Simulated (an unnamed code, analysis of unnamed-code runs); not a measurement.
# P_B (+2) in a 64-atom cell of BP (F-43m), part 2 of 2

Aim: the structure, spin and electronic states of P_B in BP (F-43m) with charge +2. The model is a cell of 64 host atoms with 1 B taken out and 1 P put in.

unnamed code; plane-wave PAW DFT, LDA; relaxation and single points of a defect supercell at fixed charge in a uniform background.

So far: The starting structure; Relaxing the atoms, LDA.

## (3) Levels and charges at this geometry

Level of this step: plane-wave PAW DFT, LDA; single point of a charged defect supercell on the structure relaxed with LDA (unnamed code).

Defect states can disperse in a cell of this size, so the energy is taken again at a 2×2×2 shifted mesh, on the relaxed structure. This run also reports how far each state near the gap is spread, and the spin density at the nuclei.

The sampling is now a 2×2×2 shifted mesh.

qp2_M2.point/input.yaml reads:

```yaml
crystal:
  checkpoint: "../qp2_M2.relax_smeared.run"
  host: checkpoint
total_charge: 2
basis:
  ecutwfc: 420
  xc_grid: 2
hamiltonian:
  xc: lda
kpoints:
  mp_grid: { grid: [2, 2, 2], shift: [0.5, 0.5, 0.5] }
magnetization:
  spin_polarized: true
  initial_magnetization: 2
  spin_locking: { lock_magnetization: hard }
scf:
  occupations: { method: fermi_dirac, width: 0.01 }
  max_iter: 80
output:
  forces: true
  eigenvalues: true
  charged_corrections:
    epsilon: 9.3
    static_epsilon: 9.45
    defect_position: [0.5, 0.5, 0.5]
  eigenstates: { localisation: true }
  populations: true
  efg: {}
  band_densities: [{ bands: [v1, v1] }, { bands: [c1, c1] }]
  write_density: true
  write_potential: true
  volumetric_format: npy
checkpoint:
  write: "../qp2_M2.point.run"
  compress: false
  write_wavefunctions: false
  write_every: 100000
```

Started as:

```sh
> dft run input.yaml --threads 4 --pin off --max-ram 7536MiB --backend cpu --events-out ev --progress --plain --runs-dir out
```

Numbers of over 12 decimals in the logs are rounded to 6 here.

What it wrote:

```text
[...]
crystal.checkpoint: the structure is that of <dir>, a `relax` run, at its step 7: its result, under lda at a charge of 2 e; 64 atoms read, 0 with a starting moment; no density is read with it (checkpoint.read); crystal.structure_sha256 for this input is
[...]
Crystal: 64 atoms, lattice volume = 724.303 Å³
Basis set: ecut = 420 eV, 14147 PW (Γ), exchange–correlation on 128×128×128 points (8 copies of the dense FFT grid, shifted against one another)
Bands: 193, of which v1, the nominal top of the filled ones, is band 128 counted from 1 (127 counted from 0)
Symmetry: 1 space group operations
[...]
k-points: 4 of 8 (time reversal used)
[...]
Starting moments: Σ|m| = 2 μB on 64 of 64 sites
[...]
SCF iter   1: F=—  HF=-28672.298063 eV  |F-HF|=—  |Δ(HF+E_count)|=         —  Δρ=4.79e-2 (↑4.79e-2 ↓4.77e-2)  dr2=7.60e1  dr2_m=6.68e-3  M=2.000 μB ∫|m|=2.000 μB  β_m=0.30  ethr=3.10e-3  ⟨swp⟩=6.2  Hψ=7246  notcnv=0  defer=314
[...]
SCF iter   9: F=-28645.055013 eV  HF=-28645.055013 eV  |F-HF|=1.21e-9  |Δ(HF+E_count)|=   2.18e-8  Δρ=4.20e-7 (↑4.07e-7 ↓4.20e-7)  dr2=5.49e-9  dr2_m=2.26e-11  M=2.000 μB ∫|m|=2.000 μB  ethr=3.91e-11  ⟨swp⟩=24.0  Hψ=15419  notcnv=0
SCF 1 converged in 9 iterations: F = -28645.055013 eV  dr2 = 5.49e-9
[...]
SCF converged after 9 iterations
Stability checked in part: among states of this total moment the steps that led to this state did not find it unstable. No probe was made; neither looks for a lower state of another moment (fixed_total_moment; see scf.lower_state_search)
Magnetization: 2.0000 μB (129.0000 up, 127.0000 down)
Absolute magnetization: 2.0002 μB (∫|ρ↑−ρ↓|, with the PAW one-centre terms)
[...]
Per-site moments (μB) at R_I (Å): [(0.016939, 0.800487), (0.012696, 0.798176), (0.012702, 0.798152), [... 61 left out ...]
Free energy (F): -28645.055013 eV
[...]
Internal energy: -28645.049106 eV  (E = F + TS)
E sigma→0 (E₀):  -28645.052060 eV
Entropy (-TS):   -0.005907 eV (-0.092 meV/atom)
Fermi energy:    9.919919 (↑ 10.898879, ↓ 9.134895) eV
[...]
--- Forces (eV/Å), atoms counted from 1 ---
  atom   1  B      0.09147697    -0.09216664    -0.09066352
  atom   2  B      0.08078697    -0.09950708    -0.07065278
  [... 5 atoms left out ...]
  atom   8  P      0.03714937     0.17591689    -0.03401964
  [... 22 atoms left out ...]
  atom  31  P      0.03727988    -0.03709675     0.17567066
  [... 10 atoms left out ...]
  atom  42  B      0.04743642    -0.03686508    -0.03744448
  [... 1 atom left out ...]
  atom  44  B      0.10793702    -0.12688309    -0.05245779
  [... 1 atom left out ...]
  atom  46  P     -0.17452060    -0.03844997    -0.03470498
  [... 6 atoms left out ...]
  atom  53  P     -0.15294455     0.15475343     0.15431531
  [... 3 atoms left out ...]
  atom  57  P      0.03567593    -0.03654193    -0.03943783
  atom  58  B      0.12875081    -0.05350654    -0.10735273
  atom  59  B      0.10742881    -0.05353164    -0.13099664
  atom  60  B      0.09930334    -0.03941293    -0.10024142
  [... 4 atoms left out ...]
  max |Σ_I F_I| component: 3.45e-6 eV/Å
--- PAW observables at the nuclei: V_zz in 10²¹ V/m², potentials from the cell's mean, atoms counted from 1 ---
  [... 14 lines on atoms farther from the defect left out ...]
  atom   8  P  V_zz =    +8.264231   η = 0.0796   by run symmetry: allowed
            electrostatic potential = -1495.887783 V   contact ρ = 15877.302145 e/Å³   contact ρ_s (e/Å³): all electrons +0.279137, valence +0.277451
  [... 44 lines on atoms farther from the defect left out ...]
  atom  31  P  V_zz =    +8.267468   η = 0.0795   by run symmetry: allowed
[...]
atom  42  B  V_zz =    +0.351091   η = 0.0206   by run symmetry: allowed
[...]
atom  44  B  V_zz =    +0.232248   η = 0.6003   by run symmetry: allowed
[...]
atom  46  P  V_zz =    +8.263702   η = 0.0789   by run symmetry: allowed
[...]
atom  53  P  V_zz =    +8.680946   η = 0.0008   by run symmetry: allowed
[...]
atom  57  P  V_zz =    +0.213390   η = 0.0267   by run symmetry: allowed
[...]
atom  58  B  V_zz =    +0.231452   η = 0.5999   by run symmetry: allowed
[...]
atom  59  B  V_zz =    +0.231593   η = 0.6035   by run symmetry: allowed
[...]
atom  60  B  V_zz =    +0.224367   η = 0.6334   by run symmetry: allowed
[...]
--- Charged-cell corrections in eV (Makov–Payne, q = +2.000 e, ε = 9.300 of the electrons, 9.450 with the ions) ---
[...]
E_corr1          = +0.978356  (monopole, q²α_M/2εL)
  F Makov-Payne    = n/a  (the rows are of the electrons' constant alone; dft place-levels tells what screens the charge)
[...]
--- Band table (eV; the first three rows and the last of 8) ---
[...]
[... further k-points left out ...]
--- Löwdin populations: 64 sites ---
  site symbol       q [e]    m [muB]
     0      B      3.6880     0.0335
     1      B      3.6850     0.0241
  [... 5 atoms left out ...]
     7      P      4.2585     0.0689
  [... 22 atoms left out ...]
    30      P      4.2585     0.0690
  [... 10 atoms left out ...]
    41      B      3.6999     0.0196
  [... 1 atom left out ...]
    43      B      3.6994     0.0224
  [... 1 atom left out ...]
    45      P      4.2584     0.0690
  [... 6 atoms left out ...]
    52      P      4.2542     0.0669
  [... 3 atoms left out ...]
    56      P      4.7155     0.1429
    57      B      3.6994     0.0224
    58      B      3.6995     0.0224
    59      B      3.6995     0.0223
  [... 4 atoms left out ...]
  spilling = 0.008675 (of n_electrons = 256.000000)
--- Band densities, each state counted as filled ---
  window                                       electrons  max residual (eV)  cut levels
  bands: [v1, v1]                    1.000000 + 1.000000             3.6e-4           2
  bands: [c1, c1]                    1.000000 + 1.000000             2.1e-4           0
```

Elapsed: 1.7 min, on 4 threads of Arm Neoverse V1, shared host; peak memory 2.9 GiB; 6.6 min of CPU time.

Reading the cycles: dr2 is the Hartree energy of the density residual (eV), the measure of convergence; HF is the Harris–Foulkes estimate of the energy, which meets the free energy F at convergence.

Under LDA at a 2×2×2 shifted mesh the largest force component on this structure is 0.18 eV/Å, so it isn't at rest in these settings.

From eigenstates.tsv, first k-point; energies on the run's zero. The participation number counts the atoms that a state is spread over, of 64; bands count from 0.

```tsv
spin	band	energy (eV)	occupation	participation	largest share on	share
down	121	8.083	1.00	51.3	B49	0.04
down	122	8.095	1.00	48.2	B33	0.03
down	123	8.430	1.00	60.1	B1	0.03
down	124	8.504	1.00	53.1	B1	0.04
down	125	8.525	1.00	55.4	B17	0.03
down	126	9.115	0.88	62.8	B25	0.02
down	127	9.260	0.00	62.8	B49	0.02
down	128	10.787	0.00	34.5	P57	0.08
down	129	11.144	0.00	48.6	P57	0.07
down	130	11.163	0.00	48.2	P57	0.07
down	131	11.534	0.00	44.8	P8	0.07
up	123	8.398	1.00	59.6	B1	0.03
up	124	8.459	1.00	53.1	B1	0.04
up	125	8.480	1.00	55.4	B17	0.03
up	126	9.083	1.00	62.7	B25	0.02
up	127	9.209	1.00	62.7	B49	0.02
up	128	10.705	1.00	33.3	P57	0.08
up	129	11.105	0.00	46.4	P57	0.07
up	130	11.124	0.00	46.1	P57	0.08
up	131	11.478	0.00	41.6	P8	0.08
up	132	11.535	0.00	48.6	P57	0.06
up	133	11.553	0.00	48.9	P57	0.06
```

Valence electrons by atom (Löwdin), nearest atoms first, with the excess over far atoms of the same element, which can also hold differences between inequivalent host sites (the log counts sites from 0):

```tsv
atom	distance from the centre (Å)	electrons	excess
P57	0.01	4.715	0.520
P46	2.16	4.258	0.063
P31	2.17	4.258	0.063
P8	2.17	4.258	0.063
P53	2.19	4.254	0.059
B59	3.21	3.699	0.011
B58	3.21	3.699	0.011
B42	3.21	3.700	0.011
```

The largest moments in the atoms' spheres: P57 0.06, P46 0.03, P31 0.03, P8 0.03, B33 0.03, B17 0.03 μB.

Isotropic hyperfine couplings from the contact spin densities (Fermi contact term with core polarisation, no dipolar part), the largest:

```tsv
atom	isotope	distance from the centre (Å)	contact spin density (e/Å³)	A (MHz)
P57	31P	0.01	4.25	570.7
P31	31P	2.17	0.279	37.5
P8	31P	2.17	0.279	37.5
P46	31P	2.16	0.279	37.5
P53	31P	2.19	0.278	37.4
B17	11B	6.35	0.205	21.8
B33	11B	6.35	0.205	21.8
B9	11B	6.35	0.205	21.8
B49	11B	4.49	0.157	16.6
B25	11B	4.49	0.157	16.6
```

Spin density in the ac plane at fractional y = 0.500, through the centre, with atoms of B and P within 0.45 Å of it.

Values in units of 1e-2 e/Å³, 13 rows by 16 columns, each cell a mean:
```
1.1 0.7 0.2 0.1 0.1 0.0 0.2 0.5 0.9 0.6 0.1 0.0 0.1 0.1 0.3 0.7
0.3 0.3 0.3 0.3 0.2 0.1 0.1 0.1 0.2 0.2 0.1 0.2 0.2 0.3 0.2 0.2
0.1 0.1 0.3 0.6 0.4 0.2 0.1 0.1 0.1 0.1 0.3 0.6 0.4 0.3 0.2 0.1
0.0 0.1 0.2 0.4 0.4 0.5 0.3 0.2 0.1 0.2 0.3 0.3 0.6 0.5 0.2 0.0
0.1 0.1 0.2 0.2 0.3 0.5 0.3 0.3 0.3 0.3 0.4 0.3 0.4 0.3 0.1 0.1
0.5 0.3 0.1 0.1 0.2 0.2 0.6 1.7 1.6 1.0 0.2 0.2 0.1 0.1 0.2 0.7
0.8 0.6 0.1 0.1 0.1 0.1 1.0 1.5 1.1 1.6 0.2 0.1 0.1 0.1 0.3 0.7
0.6 0.5 0.1 0.1 0.2 0.3 0.4 1.2 1.5 0.8 0.3 0.3 0.2 0.1 0.2 0.3
0.1 0.1 0.2 0.4 0.3 0.4 0.3 0.2 0.2 0.3 0.4 0.5 0.3 0.2 0.1 0.0
0.1 0.1 0.3 0.5 0.4 0.4 0.2 0.2 0.1 0.2 0.3 0.5 0.4 0.4 0.1 0.1
0.1 0.2 0.3 0.4 0.6 0.5 0.2 0.1 0.1 0.1 0.2 0.3 0.6 0.6 0.2 0.1
0.3 0.2 0.2 0.2 0.2 0.1 0.1 0.3 0.3 0.2 0.1 0.1 0.2 0.2 0.2 0.4
0.9 0.5 0.1 0.1 0.1 0.0 0.3 0.8 0.7 0.4 0.1 0.0 0.1 0.1 0.4 1.0
```
Columns run along a (9.0 Å), rows up along c (9.0 Å). Atoms in or near the plane, at fractional coordinates: B at (0.00, 0.00), B at (0.25, 0.25), B at (0.00, 0.50), B at (0.25, 0.75), B at (0.50, 0.00), B at (0.75, 0.25), P at (0.50, 0.50), B at (0.75, 0.75).

Electrostatic potential energy in the ac plane at fractional y = 0.500, through the centre, with atoms of B and P within 0.45 Å of it. With pseudopotentials it is smooth inside the atoms' cores, unlike the true potential.

Ten even steps from '0' (-49 eV) to '9' (12 eV), each cell a mean:
```
0489999999841279999999972
6899999999986789999999987
9999999999999999999999999
9999988899999999998899999
9999853589999999973379999
9999710279999999950048999
9999831389999999962159999
9999977899999999987789999
9999999999999999999999999
8999999999876789999999998
3689999999731158999999984
0389999999600028999999961
1489999999610038999999972
6899999999853479999999987
9999999999988899999999999
9999998999999999998899999
9999853689999999974479999
9999710279999999950048999
9999820389999999961158999
9999876799999999986689999
9999999999999999999999999
8999999999998899999999998
3689999999963489999999984
0389999999830069999999960
```
Columns run along a (9.0 Å; values clipped at the 3rd and 97th percentile), rows up along c (9.0 Å). Atoms in or near the plane, at fractional coordinates: B at (0.00, 0.00), B at (0.25, 0.25), B at (0.00, 0.50), B at (0.25, 0.75), B at (0.50, 0.00), B at (0.75, 0.25), P at (0.50, 0.50), B at (0.75, 0.75).

Valence density in the ac plane at fractional y = 0.500, through the centre, with atoms of B and P within 0.45 Å of it. It is the smooth field of the valence electrons, not physical close to the nuclei.

Ten even steps from '_' (0.06 e/Å³) to '@' (0.70 e/Å³), each cell a mean:
```
%%@@**--..______..--**@@%%@@%%==::________::==%%@@
%%##++--::......::--++##%%%%**==::........::==**%%
========----::----==============------------======
..::--==++******++==--::....::--==++******++--::..
____::==##@@@@@@##==::______..::++%%@@@@@@++--..__
____..--##@@**@@##--..________::++@@##**@@**::____
____..==##@@%%@@##--..________::++%%@@%%@@++::..__
__..::==**%%%%##++--....____..::==**##%%##++--....
::----======--------------------------======------
****++==::......::--++######**==::......::--==++**
@@@@**--..______..--##@@##%%@@++::______..::==##@@
**@@**--..______..--%%##..--@@++::________::==%%%%
%%@@**--..______..--%%%%==++@@++::________::==%%@@
%%##++--::..____..--**@@@@@@%%==::..____..::==**%%
========--::::::::--====++++==--::::::::----======
..::::==++++++++==--::......::::--==++**++==--::..
____::==##@@@@@@**--..________::==##@@@@%%++--..__
____..--##@@**@@##--..________::++@@##**@@++::____
____..==##@@%%@@##--..________::++@@@@%%@@++::..__
__..::==**%%%%%%**==::........--++##%%%%##++--....
::----==============----::::----============----::
****++==::::..::::--++******++==--::....::--==++**
@@@@**--..______..--**@@@@@@%%==::..____..::==##@@
**@@**--..______..--**@@**%%@@==::________..==%%%%
```
Columns run along a (9.0 Å), rows up along c (9.0 Å). Atoms in or near the plane, at fractional coordinates: B at (0.00, 0.00), B at (0.25, 0.25), B at (0.00, 0.50), B at (0.25, 0.75), B at (0.50, 0.00), B at (0.75, 0.25), P at (0.50, 0.50), B at (0.75, 0.75).

From the caveats of place-levels on the LDA run of this state at a 2×2×2 shifted mesh, each cut to its opening words:

- charge +2 (2 μB): it parts from the run at its places by a charge that spreads by about 3.2 Å along one vector (1.6 Å or more is wide), by its potential at epsilon 9.3, taken [...]
- charge +2 (2 μB): the host's ions (past the first shell or, of a walk that freed a part, those that it held) aren't shown at rest: they stand up to 0.042 Å off their sites, 4.73 [...]
- charge +2 (2 μB): its sublattices stand up to 0.0072 Å off the host's, which by the two runs' forces adds about +0.03 eV to its energy against the host's, and moves the band [...]
- charge +2 (2 μB): its moments are held at its close (magnetization.spin_locking), by a field of 0.785 eV a Bohr magneton, and its energy and levels are of the state that this [...]

## (4) Results

```json
{
  "charge": "+2",
  "total moment": "2.00 μB, locked in the input",
  "energy over the lowest state of this charge, uncorrected": "1.57 eV",
  "energy gained in the first finished relaxation of this state as set up": "3.50 eV, from the randomly displaced start",
  "largest displacement from the ideal sites": "0.24 Å",
  "neighbours of P57": "P 2.17, P 2.17, P 2.17, P 2.18, B 3.20, B 3.20, B 3.20, B 3.21, B 3.21, B 3.21, B 3.21, B 3.21, B 3.21, B 3.22 Å",
  "move of P57 off its site": "0.00 Å",
  "states at the filling edge": "filled in part"
}
```

What this shows: At charge +2 the cell relaxes by 3.50 eV from its start (a figure that depends in part on that start) in its first finished relaxation; after the last one (LDA) atoms stand up to 0.24 Å from the ideal sites. place-levels (LDA) holds charge +2 at 0 μB (lowest) and 2 μB (1.44 eV over the lowest), and puts (+2/+1) at 0.48 eV above the valence top, with a gap of 1.14 eV. Another run of this charge, with another spin or start, lies 1.57 eV lower under LDA at a 2×2×2 shifted mesh, so this is not the ground state. The energy fell by 3.497 eV from the randomly displaced start; against the sites as typed, P53 ends farthest off, by 0.24 Å, once the mean shift is taken out. Under LDA at a 2×2×2 shifted mesh, some levels at the filling edge are filled in part, under a smearing of 0.01 eV. Under LDA the spin or a carrier reads as spread out; as far as it is, those hyperfine couplings shrink as the cell grows and aren't those of a centre alone. What this leaves open: the images are only 9.0 Å apart; LDA makes the gap too small and tends to spread out bound carriers; force components of up to 0.18 eV/Å remain in a run at the final settings.

[Logs are printed without paths, hosts, clocks, repeated set-up lines and the standing remarks that a program may print on its own settings, such as how far it seeks lower states.]

[Hosts, paths, dates, database ids (printed as entryN), source tags and the programs' standing remarks are cut or masked in the printed files.]

[A defect's name tells the site on which it was built; relaxed atoms can leave that site.]

[For some hosts the program warned that the k-mesh of the response run may be too coarse for force constants and the static dielectric constant; such warnings are not shown here.]
